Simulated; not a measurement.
# What SF6 (Im-3m) distorts into

Aim: this structure of SF6 (Im-3m) is to be tested for unstable modes, and one is followed downhill.

Main program and level: unnamed code; DFT PBEsol, scalar-relativistic, plane waves, PAW.

This is a report of a sequence of runs, with most program output left out.

**1. The structure**

It takes space group Im-3m (No. 229, cubic). The conventional cell has a = 6.321 Å, b = 6.321 Å, c = 6.321 Å, α = 90.00°, β = 90.00°, γ = 90.00°. Nearest to S lie 6 F at 1.58 Å. Nearest to F lie 1 S at 1.58 Å. Farther neighbours and most contacts between anions are not listed.

Coordinates:

```cif
data_structure
_symmetry_space_group_name_H-M 'P 1'
_symmetry_Int_Tables_number 1
_cell_length_a 5.4741
_cell_length_b 5.4741
_cell_length_c 5.4741
_cell_angle_alpha 109.471
_cell_angle_beta 109.471
_cell_angle_gamma 109.471
_cell_volume 126.27
loop_
_atom_site_label
_atom_site_type_symbol
_atom_site_fract_x
_atom_site_fract_y
_atom_site_fract_z
_atom_site_occupancy
S1 S 0.00000 0.00000 0.00000 1
F2 F 0.74972 0.74972 0.00000 1
F3 F 0.25028 0.25028 0.00000 1
F4 F 0.00000 0.25028 0.25028 1
F5 F 0.00000 0.74972 0.74972 1
F6 F 0.74972 0.00000 0.74972 1
F7 F 0.25028 0.00000 0.25028 1
```

**2. Linear response at the zone centre**

The cell comes from relaxations at this level that are not shown. The zone centre is the only wavevector solved here; it holds the modes that light can see, as far as symmetry allows. The response to a homogeneous field gives the Born charges and the dielectric tensor, and its change with displacement the Raman tensors.

File input.yaml:

```yaml
crystal:
  lattice:
    - [-3.1604623201, 3.1604623201, 3.1604623201]
    - [3.1604623201, -3.1604623201, 3.1604623201]
    - [3.1604623201, 3.1604623201, -3.1604623201]
  atoms:
    - { symbol: S, position: [0.0, 0.0, 0.0] }
    - { symbol: F, position: [0.7497239877, 0.7497239877, 0.0] }
    - { symbol: F, position: [0.2502760123, 0.2502760123, 0.0] }
    - { symbol: F, position: [0.0, 0.2502760123, 0.2502760123] }
    - { symbol: F, position: [0.0, 0.7497239877, 0.7497239877] }
    - { symbol: F, position: [0.7497239877, 0.0, 0.7497239877] }
    - { symbol: F, position: [0.2502760123, 0.0, 0.2502760123] }
kpoints:
  mp_grid: { grid: [4, 4, 4] }
hamiltonian:
  xc: pbesol
scf:
  occupations: { method: fixed }
output:
  eigenvalues: true
phonons:
  method: dfpt
  dielectric: true
  rigid_motions: translations
  raman: true
```

Launch:

```sh
$ dft run input.yaml --threads 4 --pin off --max-ram 7168MiB --backend cpu --events-out ev --progress --plain --runs-dir out
```

It took 57 s on 4 threads of Intel Xeon Platinum 8488C (Sapphire Rapids), shared host; peak memory 1.5 GiB; 3.2 min of CPU time.

A gap read on the k-mesh alone can miss the band edges.

Numbers from this step:

```
gap on the k-mesh                                       : 6.440 eV
volume per atom                                         : 18.04 Å³
sum-rule residual before enforcement                    : 7.81e-5 eV/Å²
miss of the charge sum rule                             : 2.39e-5 e
point group                                             : m-3m
highest optical mode at the zone centre (no LO-TO term) : 863.4 cm⁻¹
lowest optical zone-centre mode                         : -11.3 cm⁻¹
mean high-frequency dielectric constant                 : 1.578
largest Born charge (third of the trace)                : 3.738 e
top of the zone-centre spectrum with the field          : 939.8 cm⁻¹
```

Without the LO-TO term. Patterns of degenerate modes are one choice out of their space. The modes at Γ (shares of kinetic energy by element, %) (negative means imaginary):

```csv
mode,frequency (cm⁻¹),symmetry,S %,F %
1,-11.3,T1g,0,100
2,-11.3,T1g,0,100
3,-11.3,T1g,0,100
4,0.0,acoustic,22,78
5,0.0,acoustic,22,78
6,0.0,acoustic,22,78
7,322.1,T2u,0,100
8,322.1,T2u,0,100
9,322.1,T2u,0,100
10,488.7,T2g,0,100
11,488.7,T2g,0,100
12,488.7,T2g,0,100
13,570.8,T1u,16,84
14,570.8,T1u,16,84
15,570.8,T1u,16,84
16,600.1,Eg,0,100
17,600.1,Eg,0,100
18,725.9,A1g,0,100
19,863.4,T1u,62,38
20,863.4,T1u,62,38
21,863.4,T1u,62,38
```

Displacements in mode 8 (322.1 cm⁻¹), the largest set to 1:
```
S1   0.00  0.00  0.00
F2  -0.36 -1.00  0.00
F3  -0.36 -1.00  0.00
F4   0.00  1.00  0.63
F5   0.00  1.00  0.63
F6   0.36  0.00 -0.63
F7   0.36  0.00 -0.63
```

Displacements in mode 20 (863.4 cm⁻¹), the largest set to 1:
```
S1   1.00  0.00  0.00
F2  -0.07  0.00  0.00
F3  -0.07  0.00  0.00
F4  -0.71  0.00  0.00
F5  -0.71  0.00  0.00
F6  -0.07  0.00  0.00
F7  -0.07  0.00  0.00
```

Before it was imposed, the acoustic sum rule was missed by 7.8e-5 eV/Å² and the charge sum rule by 2.4e-5 e. Small misses are needed for a sound result but don't prove that mesh and cutoff are converged. The lowest optical mode is imaginary, 11.3i cm⁻¹, so the energy falls along it.

**3. The mode frozen in, largest atomic shift 0 Å**

The mode followed lies at Γ with frequency 11.3i cm⁻¹ and is 3-fold degenerate, the softest among the wavevectors solved. At small amplitude the distorted cell has space group no. 87 by a symmetry search on the positions. The undistorted cell that holds it gives the zero of energy on the same k mesh.

Changes to input.yaml since step 2:

```diff
@@ -18,9 +18,6 @@
 scf:
-  occupations: { method: fixed }
+  occupations: { method: gaussian, width: 0.02 }
 output:
+  forces: true
+  stress: true
   eigenvalues: true
-phonons:
-  method: dfpt
-  dielectric: true
-  rigid_motions: translations
-  raman: true
```

Wall time 0.46 s (4 threads); peak memory 0.41 GiB.

This step gave:

```
pressure                         : 0.009564 GPa
energy from the undistorted cell : 0 meV/atom
```

At this level the gap is 6.44 eV on the k-mesh of the self-consistent run, which can miss the band edges.

**4. The mode frozen in, largest atomic shift 0.04 Å**

The atoms are moved along the unstable eigenvector, the largest shift by 0.04 Å, with the cell fixed.

input.yaml, the sections that differ from step 3:

```yaml
crystal:
  lattice:
    - [-3.1604623201, 3.1604623201, 3.1604623201]
    - [3.1604623201, -3.1604623201, 3.1604623201]
    - [3.1604623201, 3.1604623201, -3.1604623201]
  atoms:
    - { symbol: S, position: [0.0, 0.0, 0.0] }
    - { symbol: F, position: [0.7497239877, 0.7560521758, 0.0063281881] }
    - { symbol: F, position: [0.2502760123, 0.2439478242, -0.0063281881] }
    - { symbol: F, position: [0.0063281881, 0.2566042004, 0.2502760123] }
    - { symbol: F, position: [-0.0063281881, 0.7433957996, 0.7497239877] }
    - { symbol: F, position: [0.7497239877, 0.0, 0.7497239877] }
    - { symbol: F, position: [0.2502760123, 0.0, 0.2502760123] }
# kpoints, hamiltonian, scf, output: as in step 3
```

Wall time 0.65 s (4 threads); peak memory 0.47 GiB.

This step gave:

```yaml
pressure: -0.03989 GPa
gap_on_the_k_mesh: 6.432 eV
energy_from_the_undistorted_cell: -0.002 meV/atom
```

The energy, extrapolated to zero smearing, is 0.00 meV/atom against the undistorted cell.

The run ends at a pressure of -0.04 GPa, with forces up to 0.016 eV/Å.

**5. Energy along the mode, all amplitudes (two of the runs are shown above)**

An imaginary frequency means negative curvature, so the energy should fall and then rise again as anharmonic terms take over.

Numbers from this step:

```
depth at the lowest point sampled  : 0.002 meV/atom
largest atomic shift at that point : 0.04 Å
```

Table of energy from the parent by largest atomic shift:

```csv
largest atomic shift (Å),energy from the parent (meV/atom)
0.000,0
0.040,-0.002
0.080,0.023
0.140,0.31
0.220,2.01
0.320,8.86
```

Displacement at unit largest shift by atom:

```csv
atom,x (Å),y (Å),z (Å),size
S1,0.00,0.00,0.00,0.00
F2,1.00,0.00,0.00,1.00
F3,-1.00,0.00,0.00,1.00
F4,0.00,0.00,1.00,1.00
F5,0.00,0.00,-1.00,1.00
F6,0.00,0.00,0.00,0.00
F7,0.00,0.00,0.00,0.00
```

**6. Results**

```json
{
  "unstable mode of the parent": "q = (0, 0, 0), 11i cm⁻¹",
  "depth at the lowest point sampled": "0.002 meV/atom",
  "largest atomic shift at that point": "0.04 Å"
}
```

**Reading.** Freezing this pattern in gains under 0.02 meV/atom on the steps tried, so a well, if there is one, is too shallow to show. Molecules or layers are held here by dispersion, which a functional without a dispersion term lacks, so the volume and the soft modes are poorly fixed (LDA binds such crystals far too tightly, GGAs too loosely). These are harmonic frequencies at zero temperature: anharmonic shifts, linewidths and thermal expansion are left out.

[Logs are printed without paths, hosts, clocks, repeated set-up lines and the standing remarks that a program may print on its own settings, such as how far it seeks lower states.]

[Hosts, paths, dates, database ids (printed as entryN), source tags and the programs' standing remarks are cut or masked in the printed files.]
